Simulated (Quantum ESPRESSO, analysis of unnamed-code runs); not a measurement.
# MgF2 (P4_2/mnm), nudged elastic band: V_F hop (2.8 Å) (q = +1) (Quantum ESPRESSO), part 2 of 3

Aim: the barrier of one jump in MgF2 (P4_2/mnm) at charge +1: V_F hop (2.8 Å). The model is a cell of 72 host atoms with 1 F taken out; F is the atom that moves.

Quantum ESPRESSO 7.5; Quantum ESPRESSO plane-wave DFT, PBEsol, GBRV 1.5 PBEsol potentials; nudged elastic band between two relaxed defect structures at fixed charge in a uniform background.

So far: The starting structure; Relaxation of the start point, charge +1.

## 3. Relaxation of the end point, charge +1

Level of this step: Quantum ESPRESSO plane-wave DFT, PBEsol, GBRV 1.5 PBEsol potentials; relaxation of all atoms of a defect supercell at fixed charge in a uniform background (Quantum ESPRESSO).

The end point is relaxed in the same cell and settings, so that the two energies compare. Atoms more than 3.2 Å from the middle of the hop start where the first relaxation left them, the nearer ones on or close to their ideal places, with small random displacements.

Input file pw.in:

```
&CONTROL
  calculation = 'relax'
  prefix = 'pwscf'
  outdir = './tmp'
  pseudo_dir = './pseudo'
  tprnfor = .true.
  disk_io = 'low'
  nstep = 70
  forc_conv_thr = 0.0012
  etot_conv_thr = 0.0001
/
&SYSTEM
  ibrav = 0
  nat = 71
  ntyp = 2
  ecutwfc = 36
  ecutrho = 288
  nbnd = 288
  occupations = 'fixed'
  tot_charge = 1
  nosym = .true.
/
&ELECTRONS
  conv_thr = 7d-08
  electron_maxstep = 100
  mixing_beta = 0.5
/
&IONS
  ion_dynamics = 'bfgs'
/
ATOMIC_SPECIES
Mg    24.3050 mg_pbesol_v1.4.uspp.F.UPF
F     18.9984 f_pbesol_v1.4.uspp.F.UPF
CELL_PARAMETERS angstrom
   9.1949209707    0.0000000000    0.0000000000
   0.0000000000    9.1949209707    0.0000000000
   0.0000000000    0.0000000000    9.1306547926
ATOMIC_POSITIONS crystal
Mg     0.2488756736    0.2502756757    0.1663275323
Mg     0.0047087916   -0.0048120638   -0.0000974587
[... 12 atom lines left out ...]
F      0.3478523217    0.3493752142    0.6667833743
[... 9 atom lines left out ...]
Mg     0.2502323828    0.7499961400    0.5010699107
[... 6 atom lines left out ...]
F      0.3494365418    0.8486629511    0.6660525345
F      0.4006026836    0.5984925061    0.8340103029
[... 13 atom lines left out ...]
F      0.5976565238    0.4019704898    0.4996360725
[... 5 atom lines left out ...]
F      0.5989577450    0.4013681959    0.8323243640
[... 6 atom lines left out ...]
Mg     0.7496976097    0.7497362367    0.4989820594
Mg     0.4990534702    0.5005207158    0.3332070859
[... 2 atom lines left out ...]
F      0.6510886133    0.6524589135    0.3335397921
F      0.5977804638    0.9008703883    0.5005103889
[... 1 atom line left out ...]
Mg     0.5004279767    0.5009613604    0.6663901393
[... 2 atom lines left out ...]
F      0.4015634492    0.5974847090    0.4997565564
F      0.5977410727    0.9000648279    0.8330915459
K_POINTS gamma
```

Launch:

```bash
OMP_NUM_THREADS=1 mpirun -n 4 pw.x -in pw.in > pw.out
```

The program printed:

```text
[shortened: banners, details of potentials and solvers, and blank lines are left out]
[banner, memory and clock lines left out]
     gamma-point specific algorithms are used
     one sub-group per band group will be used
     bravais-lattice index     =            0
     lattice parameter (alat)  =      17.3759  a.u.
     unit-cell volume          =    5209.4818 (a.u.)^3
     number of atoms/cell      =           71
     number of atomic types    =            2
     number of electrons       =       568.00
     number of Kohn-Sham states=          288
     kinetic-energy cutoff     =      36.0000  Ry
     charge density cutoff     =     288.0000  Ry
     scf convergence threshold =      7.0E-08
     mixing beta               =       0.5000
     number of iterations used =            8  plain     mixing
     energy convergence thresh.=      1.0E-04
     force convergence thresh. =      1.2E-03
     Exchange-correlation= SLA  PW   PSX  PSC
                           (   1   4  10   8   0   0   0)
     nstep                     =           70
     crystal axes: (cart. coord. in units of alat)
               a(1) = (   1.000000   0.000000   0.000000 )
               a(2) = (   0.000000   1.000000   0.000000 )
               a(3) = (   0.000000   0.000000   0.993011 )
     PseudoPot. # 1 for Mg read from file:
     mg_pbesol_v1.4.uspp.F.UPF
     Pseudo is Ultrasoft, Zval = 10.0
[...]
PseudoPot. # 2 for F  read from file:
     f_pbesol_v1.4.uspp.F.UPF
     Pseudo is Ultrasoft, Zval =  7.0
     atomic species   valence    mass     pseudopotential
     Mg               10.00    24.30500     Mg( 1.00)
     F                 7.00    18.99840     F ( 1.00)
     No symmetry found
     site n.     atom                  positions (alat units)
         1        Mg     tau(   1) = (   0.2488757   0.2502757   0.1651650  )
         2        Mg     tau(   2) = (   0.0047088  -0.0048121  -0.0000968  )
         3        F      tau(   3) = (   0.3480672   0.3495599  -0.0000884  )
         4        F      tau(   4) = (   0.4002767   0.0982409   0.1671051  )
         5        F      tau(   5) = (   0.1525222   0.1498452  -0.0001718  )
         6        F      tau(   6) = (   0.0990748   0.4027279   0.1662080  )
         7        Mg     tau(   7) = (   0.2487903   0.2491171   0.4963827  )
         8        Mg     tau(   8) = (  -0.0052362   0.0051322   0.3293770  )
[...]
number of k points=     1
                       cart. coord. in units 2pi/alat
        k(    1) = (   0.0000000   0.0000000   0.0000000), wk =   2.0000000
     Dense  grid:   214989 G-vectors     FFT dimensions: (  96,  96,  96)
     Smooth grid:    75957 G-vectors     FFT dimensions: (  72,  72,  72)
     starting charge     561.7945, renormalised to     568.0000
     Self-consistent Calculation
     iteration #  1     ecut=    36.00 Ry     beta= 0.50
     total energy              =   -5292.77263149 Ry
     estimated scf accuracy    <       5.00026027 Ry
     iteration #  2     ecut=    36.00 Ry     beta= 0.50
     total energy              =   -5294.00181387 Ry
     estimated scf accuracy    <       0.64278231 Ry
     iteration #  3     ecut=    36.00 Ry     beta= 0.50
     total energy              =   -5294.07502920 Ry
     estimated scf accuracy    <       0.06531262 Ry
[...]
estimated scf accuracy    <       0.00006094 Ry
     iteration #  7     ecut=    36.00 Ry     beta= 0.50
     total energy              =   -5294.07983856 Ry
     estimated scf accuracy    <       0.00001712 Ry
     iteration #  8     ecut=    36.00 Ry     beta= 0.50
     total energy              =   -5294.07984061 Ry
     estimated scf accuracy    <       0.00000054 Ry
     iteration #  9     ecut=    36.00 Ry     beta= 0.50
     End of self-consistent calculation
          k = 0.0000 0.0000 0.0000 (  9503 PWs)   bands (ev):
   -69.6687 -69.6131 -69.5300 -68.2209 -68.2020 -68.1608 -68.1504 -68.1241
   -68.1021 -68.0833 -68.0751 -68.0714 -68.0407 -68.0265 -67.9924 -67.9823
   -67.9821 -67.9497 -67.8391 -67.7971 -67.7945 -67.7936 -67.7773 -67.7577
   -36.7139 -36.6568 -36.6157 -36.5982 -36.5588 -36.5568 -36.5419 -36.4777
   -36.4682 -35.2131 -35.2121 -35.1951 -35.1936 -35.1902 -35.1722 -35.1580
   -35.1509 -35.1398 -35.1340 -35.1285 -35.1271 -35.1128 -35.1094 -35.1066
   -35.1027 -35.0857 -35.0773 -35.0738 -35.0709 -35.0701 -35.0671 -35.0582
   -35.0552 -35.0544 -35.0440 -35.0408 -35.0322 -35.0297 -35.0245 -35.0117
[...]
highest occupied, lowest unoccupied level (ev):     2.4021    6.4509
!    total energy              =   -5294.07984078 Ry
     estimated scf accuracy    <       0.00000003 Ry
     The total energy is the sum of the following terms:
     one-electron contribution =   -3377.99625990 Ry
     hartree contribution      =    1874.58746716 Ry
     xc contribution           =    -837.57009059 Ry
     ewald contribution        =   -2953.10095745 Ry
     convergence has been achieved in   9 iterations
     Forces acting on atoms (cartesian axes, Ry/au):
     atom    1 type  1   force =     0.00630748    0.00335097    0.00552533
     atom    2 type  1   force =     0.00843883    0.00300174    0.00446373
     atom    3 type  2   force =     0.00021992    0.00121304   -0.00370226
     atom    4 type  2   force =     0.00214691   -0.00356423   -0.00293568
     atom    5 type  2   force =    -0.00149772   -0.00079617   -0.00100274
     atom    6 type  2   force =    -0.00344520    0.00085312   -0.00282491
     atom    7 type  1   force =     0.00234922    0.00225354   -0.00311641
     atom    8 type  1   force =     0.01478067   -0.00421732    0.00768167
[...]
Total force =     0.235180     Total SCF correction =     0.000477
     BFGS Geometry Optimization
     Energy error            =      5.5E-02 Ry
     Gradient error          =      7.3E-02 Ry/Bohr
     number of scf cycles    =   1
     number of bfgs steps    =   0
     energy             new  =   -5294.0798407798 Ry
     new trust radius        =       0.0974412835 bohr
     new conv_thr            =       0.0000000700 Ry
ATOMIC_POSITIONS (crystal)
Mg               0.2492386757        0.2504685275        0.1666477591
Mg               0.0051944549       -0.0046393106        0.0001612416
F                0.3480799054        0.3496297228       -0.0003035932
F                0.4004002508        0.0980357306        0.1681111420
F                0.1524360231        0.1497994284       -0.0002311430
F                0.0988764896        0.4027770417        0.1672141316
Mg               0.2489254775        0.2492468358        0.4996958824
Mg              -0.0043855895        0.0048895069        0.3321404769
[...]
Self-consistent Calculation
     iteration #  1     ecut=    36.00 Ry     beta= 0.50
     total energy              =   -5294.12425432 Ry
     estimated scf accuracy    <       0.00492904 Ry
[...]
iteration #  3     ecut=    36.00 Ry     beta= 0.50
     total energy              =   -5294.18976451 Ry
     estimated scf accuracy    <       0.00000021 Ry
     iteration #  4     ecut=    36.00 Ry     beta= 0.50
     total energy              =   -5294.18976455 Ry
     estimated scf accuracy    <       0.00000003 Ry
     iteration #  5     ecut=    36.00 Ry     beta= 0.50
     total energy              =   -5294.18976455 Ry
     estimated scf accuracy    <          1.6E-09 Ry
     iteration #  6     ecut=    36.00 Ry     beta= 0.50
[...]
k = 0.0000 0.0000 0.0000 (  9503 PWs)   bands (ev):
   -68.7275 -68.7267 -68.6492 -68.2385 -68.2345 -68.2270 -68.1655 -68.1071
   -68.1069 -68.0942 -68.0911 -68.0899 -68.0892 -68.0888 -68.0881 -68.0857
   -68.0846 -68.0674 -68.0609 -68.0598 -68.0132 -68.0116 -68.0093 -68.0067
   -35.7666 -35.7631 -35.7072 -35.6979 -35.6784 -35.6770 -35.6760 -35.6212
   -35.6119 -35.2336 -35.2273 -35.2207 -35.2116 -35.2109 -35.2108 -35.2088
   -35.2084 -35.2045 -35.1758 -35.1490 -35.1333 -35.1078 -35.1072 -35.0951
   -35.0948 -35.0944 -35.0930 -35.0903 -35.0865 -35.0846 -35.0813 -35.0788
   -35.0765 -35.0758 -35.0753 -35.0746 -35.0708 -35.0705 -35.0695 -35.0689
[...]
highest occupied, lowest unoccupied level (ev):     2.2337    8.6251
!    total energy              =   -5294.18976455 Ry
     estimated scf accuracy    <          1.3E-10 Ry
[...]
convergence has been achieved in   6 iterations
     Forces acting on atoms (cartesian axes, Ry/au):
     atom    1 type  1   force =    -0.00022822   -0.00019187    0.00005519
     atom    2 type  1   force =     0.00051823    0.00051101   -0.00017622
     atom    3 type  2   force =     0.00040368    0.00053600    0.00016129
     atom    4 type  2   force =     0.00050990    0.00053652   -0.00011976
     atom    5 type  2   force =    -0.00026666    0.00037623    0.00025529
     atom    6 type  2   force =     0.00035652    0.00051803   -0.00004888
     atom    7 type  1   force =     0.00033405   -0.00034974    0.00011074
     atom    8 type  1   force =     0.00022977    0.00052767    0.00033110
[...]
Total force =     0.006094     Total SCF correction =     0.000033
[...]
number of scf cycles    =  16
     number of bfgs steps    =  15
     energy             old  =   -5294.1896793794 Ry
     energy             new  =   -5294.1897645527 Ry
     CASE: energy            _new < energy            _old
     new trust radius        =       0.0052126457 bohr
[...]
ATOMIC_POSITIONS (crystal)
Mg               0.2546195374        0.2546049842        0.1666159957
Mg               0.0041446822        0.0037628087        0.0027716688
F                0.3505209666        0.3505271565       -0.0050827281
F                0.4024515407        0.0999326091        0.1667516609
F                0.1533902423        0.1525143553        0.0024730053
F                0.0996721296        0.4021430074        0.1665689315
Mg               0.2443226319        0.2447824785        0.4983931835
Mg               0.0039987611        0.0038012703        0.3305465580
[...]
Self-consistent Calculation
     iteration #  1     ecut=    36.00 Ry     beta= 0.50
     total energy              =   -5294.18981608 Ry
     estimated scf accuracy    <       0.00001964 Ry
     iteration #  2     ecut=    36.00 Ry     beta= 0.50
     total energy              =   -5294.18981695 Ry
     estimated scf accuracy    <       0.00000216 Ry
     iteration #  3     ecut=    36.00 Ry     beta= 0.50
     total energy              =   -5294.18981720 Ry
     estimated scf accuracy    <       0.00000013 Ry
     iteration #  4     ecut=    36.00 Ry     beta= 0.50
     total energy              =   -5294.18981722 Ry
     estimated scf accuracy    <       0.00000002 Ry
     iteration #  5     ecut=    36.00 Ry     beta= 0.50
     total energy              =   -5294.18981722 Ry
     estimated scf accuracy    <          1.0E-09 Ry
     iteration #  6     ecut=    36.00 Ry     beta= 0.50
     End of self-consistent calculation
          k = 0.0000 0.0000 0.0000 (  9503 PWs)   bands (ev):
   -68.7282 -68.7272 -68.6491 -68.2386 -68.2335 -68.2259 -68.1679 -68.1026
   -68.1023 -68.0951 -68.0922 -68.0911 -68.0903 -68.0865 -68.0853 -68.0829
   -68.0825 -68.0693 -68.0625 -68.0610 -68.0191 -68.0161 -68.0071 -68.0063
   -35.7671 -35.7636 -35.7077 -35.6985 -35.6784 -35.6777 -35.6765 -35.6211
   -35.6116 -35.2331 -35.2272 -35.2199 -35.2114 -35.2099 -35.2097 -35.2085
   -35.2073 -35.2037 -35.1782 -35.1514 -35.1356 -35.1045 -35.1036 -35.0959
   -35.0941 -35.0912 -35.0905 -35.0874 -35.0840 -35.0819 -35.0810 -35.0794
   -35.0776 -35.0765 -35.0723 -35.0717 -35.0707 -35.0696 -35.0689 -35.0680
[...]
highest occupied, lowest unoccupied level (ev):     2.2334    8.6257
!    total energy              =   -5294.18981722 Ry
     estimated scf accuracy    <          7.2E-11 Ry
     The total energy is the sum of the following terms:
     one-electron contribution =   -3390.01671441 Ry
     hartree contribution      =    1880.15923531 Ry
     xc contribution           =    -837.70535870 Ry
     ewald contribution        =   -2946.62697942 Ry
     convergence has been achieved in   6 iterations
     Forces acting on atoms (cartesian axes, Ry/au):
     atom    1 type  1   force =     0.00011245    0.00004724    0.00007266
     atom    2 type  1   force =    -0.00005457   -0.00024757   -0.00040753
     atom    3 type  2   force =     0.00009511    0.00031023    0.00018845
     atom    4 type  2   force =     0.00049887    0.00008315   -0.00009770
     atom    5 type  2   force =    -0.00033403    0.00017657    0.00037642
     atom    6 type  2   force =     0.00004084    0.00052965   -0.00002353
     atom    7 type  1   force =     0.00059161   -0.00007875    0.00048572
     atom    8 type  1   force =    -0.00013660   -0.00014260    0.00061527
[...]
Total force =     0.004450     Total SCF correction =     0.000022
     Energy error            =      5.3E-05 Ry
     Gradient error          =      9.5E-04 Ry/Bohr
     bfgs converged in  17 scf cycles and  16 bfgs steps
     (criteria: energy <  1.0E-04 Ry, force <  1.2E-03 Ry/Bohr)
     End of BFGS Geometry Optimization
     Final energy             =   -5294.1898172230 Ry
Begin final coordinates
ATOMIC_POSITIONS (crystal)
Mg               0.2546195374        0.2546049842        0.1666159957
Mg               0.0041446822        0.0037628087        0.0027716688
F                0.3505209666        0.3505271565       -0.0050827281
F                0.4024515407        0.0999326091        0.1667516609
F                0.1533902423        0.1525143553        0.0024730053
F                0.0996721296        0.4021430074        0.1665689315
Mg               0.2443226319        0.2447824785        0.4983931835
Mg               0.0039987611        0.0038012703        0.3305465580
[...]
End final coordinates
```

Relaxation path:

| step | energy less that of the first step (eV) |
| --- | --- |
| 0 | 0.0000 |
| 1 | -0.6173 |
| 2 | -1.0074 |
| 3 | -1.2262 |
| 4 | -1.3053 |
| 5 | -1.3719 |
| 6 | -1.4198 |
| 7 | -1.4377 |
| 8 | -1.4568 |
| 9 | -1.4729 |
| 10 | -1.4799 |
| 11 | -1.4858 |
| 12 | -1.4901 |
| 13 | -1.4924 |
| 14 | -1.4944 |
| 15 | -1.4956 |
| 16 | -1.4963 |

The atoms that moved most (Å):

| atom | dx | dy | dz | length |
| --- | --- | --- | --- | --- |
| Mg67 | -0.168 | -0.175 | 0.002 | 0.243 |
| Mg66 | 0.130 | 0.129 | 0.141 | 0.231 |
| Mg60 | 0.128 | 0.132 | -0.139 | 0.231 |
| F41 | -0.040 | 0.067 | 0.106 | 0.132 |
| F29 | 0.036 | -0.127 | -0.002 | 0.132 |
| F15 | -0.086 | -0.094 | -0.002 | 0.127 |
| F62 | 0.057 | 0.051 | -0.101 | 0.126 |
| F56 | 0.036 | 0.055 | 0.105 | 0.124 |

Neighbours of F70 at the end:

| atom | distance (Å) |
| --- | --- |
| Mg67 | 1.950 |
| Mg25 | 2.003 |
| Mg61 | 2.021 |
| F47 | 2.513 |
| F32 | 2.763 |
| F64 | 2.767 |
| F27 | 2.798 |
| F34 | 2.812 |
| F9 | 2.845 |

Read from the output:

```yaml
highest_filled_level: 2.233 eV
lowest_empty_level: 8.626 eV
r_m_s_move_of_the_farther_half_of_the_atoms: 0.04308 Å
largest_move_from_the_ideal_geometry_of_this_structure_a_common_shift_of_the_far_atoms_taken_out: 0.2362 Å
```

The relaxation gained 1.496 eV and ended with a largest force component of 0.024 eV/Å. The end lies within 1 meV of the start.

(Continued in part 3 of 3.)

[Logs are printed without paths, hosts, clocks, repeated set-up lines and the standing remarks that a program may print on its own settings, such as how far it seeks lower states.]

[Hosts, paths, dates, database ids (printed as entryN), source tags and the programs' standing remarks are cut or masked in the printed files.]
